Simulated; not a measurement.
**Angle-resolved view of monolayer SrIF**

Wanted: the bands by layer, the work function or ionisation potential, and valence spectra of monolayer SrIF.

Main program and level: unnamed code; DFT, PBEsol, plane-wave PAW, default files, scalar-relativistic, in the first sound run; inputs show where later runs differ.

### Step 1. The starting structure

The structure is tetragonal, space group P4/nmm (No. 129). Conventional cell: a = 4.276 Å, b = 4.276 Å, c = 8.979 Å, α = 90.00°, β = 90.00°, γ = 90.00°. Nearest to I lie 5 Sr at 3.42 to 4.26 Å. Sr has 4 F at 2.52 Å and 5 I at 3.42 to 4.26 Å and 8 Sr at 4.02 to 4.28 Å nearest. F has 4 Sr at 2.52 Å nearest. Farther neighbours and most contacts between anions are not listed.

As a file:

```cif
data_structure
_symmetry_space_group_name_H-M 'P4/nmm:1'
_symmetry_Int_Tables_number 129
_cell_length_a 4.2761
_cell_length_b 4.2761
_cell_length_c 8.9788
_cell_angle_alpha 90.000
_cell_angle_beta 90.000
_cell_angle_gamma 90.000
_cell_volume 164.18
loop_
_atom_site_label
_atom_site_type_symbol
_atom_site_symmetry_multiplicity
_atom_site_Wyckoff_symbol
_atom_site_fract_x
_atom_site_fract_y
_atom_site_fract_z
_atom_site_occupancy
I1 I 2 c 0.00000 0.50000 0.32664 1
Sr1 Sr 2 c 0.00000 0.50000 0.85218 1
F1 F 2 a 0.00000 0.00000 0.00000 1
```

### Step 2. The crystal that the slab is cut from

The crystal itself, as given and without relaxation, is the reference for what the surface changes.

Input file input.yaml:

```yaml
crystal:
  lattice:
    - [4.27610854, 0.0, 0.0]
    - [0.0, 4.27610854, 0.0]
    - [0.0, 0.0, 8.97879985]
  atoms:
    - { symbol: I, position: [0.0, 0.5, 0.32664471] }
    - { symbol: I, position: [0.5, 0.0, 0.67335529] }
    - { symbol: Sr, position: [0.0, 0.5, 0.85217662] }
    - { symbol: Sr, position: [0.5, 0.0, 0.14782338] }
    - { symbol: F, position: [0.0, 0.0, 0.0] }
    - { symbol: F, position: [0.5, 0.5, 0.0] }
kpoints:
  mp_grid: { grid: [6, 6, 4] }
scf:
  occupations: { method: fermi_dirac, width: 0.02 }
  n_extra_bands: 4
hamiltonian:
  xc: pbesol
  pseudopotentials: { kind: paw }
output:
  forces: true
  stress: true
```

Launch:

```console
> dft run input.yaml --threads 2 --pin off --max-ram 6144MiB --backend cpu --events-out ev --progress --plain --runs-dir out
```

Numbers of over 12 decimals in the logs are rounded to 6 here.

Log:

```text
scf.n_extra_bands = 4 over 34 filled bands (N_el = 68.0): the run solves 38 bands
Engine: dft, aarch64-unknown-linux-gnu
Pseudopotentials: kind: paw
Pseudopotential: I, paw, valence charge 17, recommended cutoff 420 eV (normal), I.paw
Pseudopotential: Sr, paw, valence charge 10, recommended cutoff 420 eV (normal), Sr.paw
Pseudopotential: F, paw, valence charge 7, recommended cutoff 420 eV (normal), F.paw
Functional definition: PBEsol
  exchange = pbesol_x
  correlation = pbesol_c
Crystal: 6 atoms, lattice volume = 164.178 Å³
Basis set: ecut = 420 eV, 3183 PW (Γ), exchange–correlation on 60×60×128 points (8 copies of the dense FFT grid, shifted against one another)
Bands: 38, of which v1, the nominal top of the filled ones, is band 34 counted from 1 (33 counted from 0)
Symmetry: 16 space group operations
Space group: P4/nmm (ITA 129), of the structure as read, at distance tolerance 5.5e-5 Å
k-points: 30 of 144
Non-local potential: I, projectors of the file, l = 0: 2, l = 1: 2, l = 2: 2, l = 3: 2
Non-local potential: Sr, projectors of the file, l = 0: 3, l = 1: 2, l = 2: 2
Non-local potential: F, projectors of the file, l = 0: 2, l = 1: 2, l = 2: 1
PAW form: soft (Blöchl's): semilocal exchange-correlation on the pseudo side does not see the compensation charge
PAW frozen core: I, regenerated for the run's functional, and the local potential with it (the file was generated under x = pbe(κ = 0.804, μ = 0.219515), c = pbe(β = 0.066725))
PAW frozen core: Sr, regenerated for the run's functional, and the local potential with it (the file was generated under x = pbe(κ = 0.804, μ = 0.219515), c = pbe(β = 0.066725))
PAW frozen core: F, regenerated for the run's functional, and the local potential with it (the file was generated under x = pbe(κ = 0.804, μ = 0.219515), c = pbe(β = 0.066725))
PAW one-centre angular grid: I, 590 points (default); XC on 64 Gauss nodes
PAW one-centre angular grid: Sr, 110 points (default); XC on 64 Gauss nodes
PAW one-centre angular grid: F, 110 points (default); XC on 64 Gauss nodes
Initial density: superposition of atomic densities (neutral atoms: chi_scale 0, normalization atom), corrected by the library's trained network
Initial wavefunctions: pseudopotential atomic-orbital guess
Functional: x = pbesol(κ = 0.804, μ = 0.123457), c = pbesol(β = 0.046)
SCF iter   1: F=—  HF=-23461.516481 eV  |F-HF|=—  |Δ(HF+E_count)|=         —  Δρ=7.62e-3  dr2=6.42e-2  ethr=1.77e-3  ⟨swp⟩=12.8  Hψ=6447  notcnv=0
preconditioner: auto → Resta (q_TF=auto, 2.356 Å⁻¹)  ε∞=3.1  [insulator: Δε(μ)=4.191 eV  Ē_g=12.663 eV  σ=0.020 eV  W_gap=1.00  n_scr=38 (ndim 8)  ℏωp=18.3 eV  f_vac=0.060  D(μ)=0.00/eV (n_scr^D=0)  ε∞_Penn≈3.1]
SCF iter   2: F=—  HF=-23461.502034 eV  |F-HF|=—  |Δ(HF+E_count)|=   1.44e-2  Δρ=1.95e-3  dr2=4.10e-3  ethr=9.45e-5  ⟨swp⟩=3.4  Hψ=2314  notcnv=0
SCF iter   3: F=—  HF=-23461.501850 eV  |F-HF|=—  |Δ(HF+E_count)|=   1.84e-4  Δρ=7.82e-4  dr2=1.01e-3  ethr=6.03e-6  ⟨swp⟩=2.3  Hψ=1954  notcnv=0
SCF iter   4: F=—  HF=-23461.502154 eV  |F-HF|=—  |Δ(HF+E_count)|=   3.05e-4  Δρ=2.71e-4  dr2=1.34e-4  ethr=1.48e-6  ⟨swp⟩=2.1  Hψ=1516  notcnv=0
SCF iter   5: F=—  HF=-23461.502210 eV  |F-HF|=—  |Δ(HF+E_count)|=   5.61e-5  Δρ=5.26e-5  dr2=4.59e-6  ethr=1.97e-7  ⟨swp⟩=2.0  Hψ=1621  notcnv=0
SCF iter   6: F=—  HF=-23461.502100 eV  |F-HF|=—  |Δ(HF+E_count)|=   1.11e-4  Δρ=1.47e-5  dr2=3.41e-7  ethr=6.75e-9  ⟨swp⟩=2.1  Hψ=1843  notcnv=0
SCF iter   7: F=-23461.502100 eV  HF=-23461.502100 eV  |F-HF|=1.13e-8  |Δ(HF+E_count)|=   3.08e-7  Δρ=4.49e-6  dr2=2.99e-8  ethr=1.47e-10  ⟨swp⟩=5.0  Hψ=5022  notcnv=0
SCF 1 converged in 7 iterations: F = -23461.502100 eV  dr2 = 2.99e-8
  greatest PAW one-centre occupation: 0.999 electrons in one spin orbital (limit 2), on the I atom at site 1 (counted from 0), in its partial waves of l = 2
SCF converged after 7 iterations
Free energy (F): -23461.502100 eV
Harris-Foulkes:  -23461.502100 eV  (|F-HF|=1.13e-8)
Internal energy: -23461.502100 eV  (E = F + TS)
E sigma→0 (E₀):  -23461.502100 eV
Fermi energy:    7.496480 eV
--- Per-component energies (eV) ---
  E_band       = -1004.232879
  E_kinetic    = 1280.856079
  E_local      = -6724.692784  (includes V_loc(G=0)·N_el)
  E_nonlocal   = 377.416131
  E_hartree    = 2948.852630
  E_xc         = -756.146957
  E_vxc        = -784.361722  (∫ρ·V_xc dr)
  E_paw        = -15150.563267  (= ΣΔE_a)
  E_vpaw       = -1051.169213  (= ΣTr[D̂ρ^β])
  E_aug_tail   = 0.004110  (compensation charges beyond the density's cutoff)
  E_ewald      = -5438.405906
  E_core_change = 1.177864  (= ΣΔE_core)
  E_smearing   = -0.000000  (= −TS)
  E_closure    = 0.000000  (closes the sum)
  Σ components = -23461.502100   (vs F -23461.502100, Δ=0.00e0)
--- Forces (eV/Å), atoms counted from 1 ---
  atom   1  I      0.00000000     0.00000000    -0.05777342
  atom   2  I      0.00000000     0.00000000     0.05777342
  atom   3  Sr     0.00000000     0.00000000     0.10287281
  atom   4  Sr     0.00000000     0.00000000    -0.10287281
  atom   5  F      0.00000000     0.00000000     0.00000000
  atom   6  F      0.00000000     0.00000000     0.00000000
  max |Σ_I F_I| component: 1.39e-17 eV/Å
--- Stress (GPa, compression-positive) ---
       -1.658784       0.000000       0.000000
        0.000000      -1.658784       0.000000
        0.000000       0.000000      -0.922443
  P = ⅓ Tr σ = -1.4133 GPa (-14.133 kbar)
```

Elapsed: 5.5 s, on 2 threads of Arm Neoverse V1, shared host; peak memory 0.48 GiB; 11 s of CPU time.

Numbers from this step:

```yaml
free_energy: -23461.5021 eV
fermi_energy: 7.496 eV
gap_by_band_count: 4.201 eV
symmetry_operations: 16
pressure: -1.413 GPa
```

The largest force, 0.10 eV/Å, shows that the atoms would still move at this level, mesh and basis.

### Step 3. Relaxing the atoms

System of this step: SrIF. The cell holds 6 atoms: 2 I, 2 Sr and 2 F. Cell: a = 4.276 Å, b = 4.276 Å, c = 20.866 Å, α = 90.0°, β = 90.0°, γ = 90.0°. It derives from SrIF. How the cell was made: sheets cut from a layered crystal; 1 sheet. Regions: L1, 1 atom (1 I); L2, 1 atom (1 Sr); L3, 2 atoms (2 F); in, 1 atom (1 Sr); rest, 1 atom (1 I). Vacuum lies along c.

Levels and vacuum steps follow bond lengths, so the atoms are relaxed first. A dispersion term is on.

Input file input.yaml:

```yaml
crystal:
  lattice:
    - [4.27610854, 0.0, 0.0]
    - [0.0, 4.27610854, 0.0]
    - [0.0, 0.0, 20.8657549463]
  atoms:
    - { symbol: I, position: [0.0, 0.5, 0.640559375] }
    - { symbol: Sr, position: [0.5, 0.0, 0.563610281] }
    - { symbol: F, position: [0.0, 0.0, 0.5] }
    - { symbol: F, position: [0.5, 0.5, 0.5] }
    - { symbol: Sr, position: [0.0, 0.5, 0.436389719] }
    - { symbol: I, position: [0.5, 0.0, 0.359440625] }
kpoints:
  mp_grid: { grid: [6, 6, 1] }
scf:
  occupations: { method: fermi_dirac, width: 0.02 }
  n_extra_bands: 8
hamiltonian:
  xc: pbesol
  pseudopotentials: { kind: paw }
  dispersion: d3bj
output:
  forces: true
  write_potential: true
  volumetric_format: []
relax:
  f_tol: 0.03
  max_steps: 45
  cell: { fix: [c, alpha, beta] }
```

Log:

```text
[...]
Crystal: 6 atoms, lattice volume = 381.533 Å³
Basis set: ecut = 420 eV, 7469 PW (Γ), exchange–correlation on 60×60×288 points (8 copies of the dense FFT grid, shifted against one another)
Bands: 42, of which v1, the nominal top of the filled ones, is band 34 counted from 1 (33 counted from 0)
Symmetry: 16 space group operations
[...]
k-points: 10 of 36
[...]
SCF iter   1: F=—  HF=-23462.435785 eV  |F-HF|=—  |Δ(HF+E_count)|=         —  Δρ=4.80e-3  dr2=6.26e-2  ethr=1.77e-3  ⟨swp⟩=18.6  Hψ=3117  notcnv=0  defer=1
[...]
SCF iter   7: F=-23462.423927 eV  HF=-23462.423927 eV  |F-HF|=1.56e-7  |Δ(HF+E_count)|=   6.35e-7  Δρ=2.55e-6  dr2=1.81e-8  ethr=1.47e-10  ⟨swp⟩=11.7  Hψ=3329  notcnv=0
SCF 1 converged in 7 iterations: F = -23462.423927 eV  dr2 = 1.81e-8
[...]
relax step   1: F+E_penalty+E_count = -23462.42392668 eV  Δ(F+E_penalty+E_count) = +0.000e0 eV  max|allowed force component| = 1.955e-1 eV/Å  Δτ_max = 0.0000 Å  P = -1.007 GPa  Ω = 381.533 Å³  fix = [c, alpha, beta]  reactions: c -0.509 GPa  (7 SCF iters, dr2 threshold 1.00e-7 eV, accepted)
Crystal: 6 atoms, lattice volume = 362.840 Å³
Basis set: ecut = 420 eV, 7053 PW (Γ), exchange–correlation on 60×60×288 points (8 copies of the dense FFT grid, shifted against one another)
[...]
iter 1 solved again at ethr=2.90e-5 eV; its pass at ethr=3.10e-3 eV (dr2=1.97e-2 eV) is discarded
[...]
SCF iter   6: F=-23462.512277 eV  HF=-23462.512276 eV  |F-HF|=1.55e-7  |Δ(HF+E_count)|=   2.42e-6  Δρ=8.36e-6  dr2=2.02e-7  ethr=8.82e-10  ⟨swp⟩=12.1  Hψ=3640  notcnv=0
SCF 2 converged in 6 iterations: F = -23462.512277 eV  dr2 = 2.02e-7
relax step   2: F+E_penalty+E_count = -23462.51227653 eV  Δ(F+E_penalty+E_count) = -8.835e-2 eV  max|allowed force component| = 2.256e-1 eV/Å  Δτ_max = 0.0337 Å  P = +0.070 GPa  Ω = 362.840 Å³  energy of the carried Pulay correction = +8.870e-3 eV  fix = [c, alpha, beta]  reactions: c +0.269 GPa  (6 SCF iters, dr2 threshold 6.00e-7 eV, accepted)
Crystal: 6 atoms, lattice volume = 357.683 Å³
Basis set: ecut = 420 eV, 6957 PW (Γ), exchange–correlation on 60×60×288 points (8 copies of the dense FFT grid, shifted against one another)
[...]
SCF iter   6: F=-23462.524398 eV  HF=-23462.524398 eV  |F-HF|=1.44e-7  |Δ(HF+E_count)|=   6.36e-7  Δρ=6.04e-6  dr2=1.17e-7  ethr=8.82e-10  ⟨swp⟩=12.0  Hψ=3470  notcnv=0
SCF 3 converged in 6 iterations: F = -23462.524398 eV  dr2 = 1.17e-7
relax step   3: F+E_penalty+E_count = -23462.52439830 eV  Δ(F+E_penalty+E_count) = -1.212e-2 eV  max|allowed force component| = 9.831e-2 eV/Å  Δτ_max = 0.0537 Å  P = +0.066 GPa  Ω = 357.683 Å³  energy of the carried Pulay correction = +1.140e-2 eV  fix = [c, alpha, beta]  reactions: c +0.120 GPa  (6 SCF iters, dr2 threshold 6.00e-7 eV, accepted)
[...]
relax step   4: F+E_penalty+E_count = -23462.52740622 eV  Δ(F+E_penalty+E_count) = -3.008e-3 eV  max|allowed force component| = 1.632e-2 eV/Å  Δτ_max = 0.0384 Å  P = -0.017 GPa  Ω = 356.777 Å³  energy of the carried Pulay correction = +1.184e-2 eV  fix = [c, alpha, beta]  reactions: c -0.016 GPa  (6 SCF iters, dr2 threshold 6.00e-7 eV, accepted)
[...]
relax step   5: F+E_penalty+E_count = -23462.51998443 eV  Δ(F+E_penalty+E_count) = +7.422e-3 eV  max|allowed force component| = 1.618e-2 eV/Å  Δτ_max = 0.0000 Å  P = -0.062 GPa  Ω = 356.777 Å³  fix = [c, alpha, beta]  reactions: c -0.046 GPa  stress off target by 6.95e-2 GPa on what of the cell is left free  SCF on the basis re-selected at this cell (its energy is not comparable with the rows above)  (7 SCF iters)
[...]
relax step   6: F+E_penalty+E_count = -23462.52077313 eV  Δ(F+E_penalty+E_count) = -7.887e-4 eV  max|allowed force component| = 9.221e-4 eV/Å  Δτ_max = 0.0016 Å  P = +0.003 GPa  Ω = 355.637 Å³  energy of the carried Pulay correction = +5.466e-4 eV  fix = [c, alpha, beta]  reactions: c -0.006 GPa  (6 SCF iters, dr2 threshold 1.21e-8 eV, accepted)
[...]
SCF iter   5: F=-23462.520187 eV  HF=-23462.520187 eV  |F-HF|=4.00e-11  |Δ(HF+E_count)|=  5.46e-11  Δρ=1.36e-7  dr2=4.84e-11  ethr=1.00e-12  ⟨swp⟩=9.8  Hψ=2968  notcnv=0
SCF 7 converged in 5 iterations: F = -23462.520187 eV  dr2 = 4.84e-11
relax step   7: F+E_penalty+E_count = -23462.52018686 eV  Δ(F+E_penalty+E_count) = +5.863e-4 eV  max|allowed force component| = 8.823e-4 eV/Å  Δτ_max = 0.0000 Å  P = +0.001 GPa  Ω = 355.637 Å³  fix = [c, alpha, beta]  reactions: c -0.006 GPa  stress off target by 4.46e-3 GPa on what of the cell is left free  SCF on the basis re-selected at this cell (its energy is not comparable with the rows above)  (5 SCF iters)
[...]
WARN: The output density's exchange-correlation potential varies sharply where the density is thin. Do not read a vacuum level from v_tot or v_xc, or from such a field of the output density. On a cell that repeats whose density bears no net charge and no dipole along the vacuum's axis use v_es (v_loc + v_h of the components); under efield.dipole_correction with no amplitude use v_es + v_field, which holds any externa [...]
SCF converged after 5 iterations
Free energy (F): -23462.520187 eV
[...]
Internal energy: -23462.520187 eV  (E = F + TS)
E sigma→0 (E₀):  -23462.520187 eV
Fermi energy:    1.096661 eV
[...]
--- Forces (eV/Å), atoms counted from 1 ---
  atom   1  I      0.00000000     0.00000000     0.00023539
  atom   2  Sr     0.00000000     0.00000000     0.00088229
  atom   3  F     -0.00000000     0.00000000    -0.00000000
  atom   4  F      0.00000000    -0.00000000     0.00000000
  atom   5  Sr    -0.00000000    -0.00000000    -0.00088229
  atom   6  I     -0.00000000    -0.00000000    -0.00023539
  max |Σ_I F_I| component: 2.71e-20 eV/Å
--- Stress (GPa, compression-positive) ---
        0.004460      -0.000000       0.000000
       -0.000000       0.004460      -0.000000
        0.000000      -0.000000      -0.006460
  P = ⅓ Tr σ = 0.0008 GPa (0.008 kbar)
--- Band table (eV; the first three rows and the last of 10) ---
  k-point 0: bands = [... 30 lower, -1.2449, -1.2449, -1.2155, -1.2155, 3.3144, 3.5397, 3.8503, 4.1548, ... 4 higher]
  k-point 1: bands = [... 30 lower, -1.8443, -1.7903, -1.2308, -1.1984, 3.6862, 4.0264, 4.3576, 4.6033, ... 4 higher]
  k-point 2: bands = [... 30 lower, -1.9312, -1.8360, -1.1963, -1.1688, 4.0421, 4.1927, 4.8295, 4.9751, ... 4 higher]
  k-point 9: bands = [... 30 lower, -2.8620, -2.8620, -1.7392, -1.7392, 3.9337, 3.9337, 5.4428, 5.4428, ... 4 higher]
--- Relaxed structure (5 steps of the walk, 5 accepted, 2 SCFs on fresh bases) ---
  F+E_penalty+E_count = -23462.52018686 eV   max|allowed force component| = 8.823e-4 eV/Å   (the final SCF, on the basis selected at the relaxed cell)
  cell:  # Å, volume = 355.6373 Å³
    - [4.128446, 0, 0]
    - [0, 4.128446, 0]
    - [0, 0, 20.8657549463]
  atoms:
    - { symbol: I, position: [0, 0.500000, 0.643406] }
    - { symbol: Sr, position: [0.500000, 0, 0.564601] }
    - { symbol: F, position: [0, 0, 0.5] }
    - { symbol: F, position: [0.500000, 0.500000, 0.5] }
    - { symbol: Sr, position: [0, 0.500000, 0.435399] }
    - { symbol: I, position: [0.500000, 0, 0.356594] }
```

It took 36 s on 2 threads; peak memory 0.64 GiB; 70 s of CPU time.

Step by step:

| step | energy less that of the first step (eV) | largest force component (eV/Å) | pressure (GPa) | volume (Å³) |
| --- | --- | --- | --- | --- |
| 1 | 0.0000 | 0.1955 | -1.01 | 381.53 |
| 2 | -0.0884 | 0.2256 | 0.07 | 362.84 |
| 3 | -0.1005 | 0.0983 | 0.07 | 357.68 |
| 4 | -0.1035 | 0.0163 | -0.02 | 356.78 |
| 5* | -0.0961 | 0.0162 | -0.06 | 356.78 |
| 6 | -0.0968 | 0.0009 | 0.00 | 355.64 |
| 7* | -0.0963 | 0.0009 | 0.00 | 355.64 |

Relaxation steps marked * repeat the geometry before them on a plane-wave basis chosen anew for their cell, so energy and pressure can jump there.

Forces are held to the 16 operations that the run works with; a distortion that breaks them can't arise in this run.

| cell as run | before | after | change |
| --- | --- | --- | --- |
| a (Å) | 4.276 | 4.128 | -3.5 % |
| b (Å) | 4.276 | 4.128 | -3.5 % |

The atoms that moved most (Å, along periodic axes as changes of fractional coordinates times the final cell, across vacuum about the mean position):

| atom | dx | dy | dz | length |
| --- | --- | --- | --- | --- |
| I1 | 0.000 | 0.000 | 0.059 | 0.059 |
| I6 | 0.000 | 0.000 | -0.059 | 0.059 |
| Sr2 | 0.000 | 0.000 | 0.021 | 0.021 |
| Sr5 | 0.000 | 0.000 | -0.021 | 0.021 |

The relaxed structure:

```xyz
6
Lattice="4.1284 0.0000 0.0000 0.0000 4.1284 0.0000 0.0000 0.0000 20.8658" Properties=species:S:1:pos:R:3
I     0.0000    2.0642   13.4251
Sr    2.0642    0.0000   11.7808
F     0.0000    0.0000   10.4329
F     2.0642    2.0642   10.4329
Sr    0.0000    2.0642    9.0849
I     2.0642    0.0000    7.4406
```

Numbers from this step:

- free energy: -23462.5202 eV
- Fermi energy: 1.097 eV
- pressure: 8.20e-4 GPa
- gap on the k-mesh: 4.481 eV
- ionisation potential, upper face: 6.710 eV
- upper vacuum level less the lowest empty level (Kohn–Sham affinity): 2.229 eV
- ionisation potential, lower face: 6.710 eV

The relaxation ends with a largest force component of 8.8e-4 eV/Å.

[end of part 1 of 4]

[Logs are printed without paths, hosts, clocks, repeated set-up lines and the standing remarks that a program may print on its own settings, such as how far it seeks lower states.]

[Hosts, paths, dates, database ids (printed as entryN), source tags and the programs' standing remarks are cut or masked in the printed files.]

[Maps of the electrostatic potential energy from the program leave out the sawtooth potential of an applied field or a dipole correction, so their vacuum need not be flat; work functions include it.]
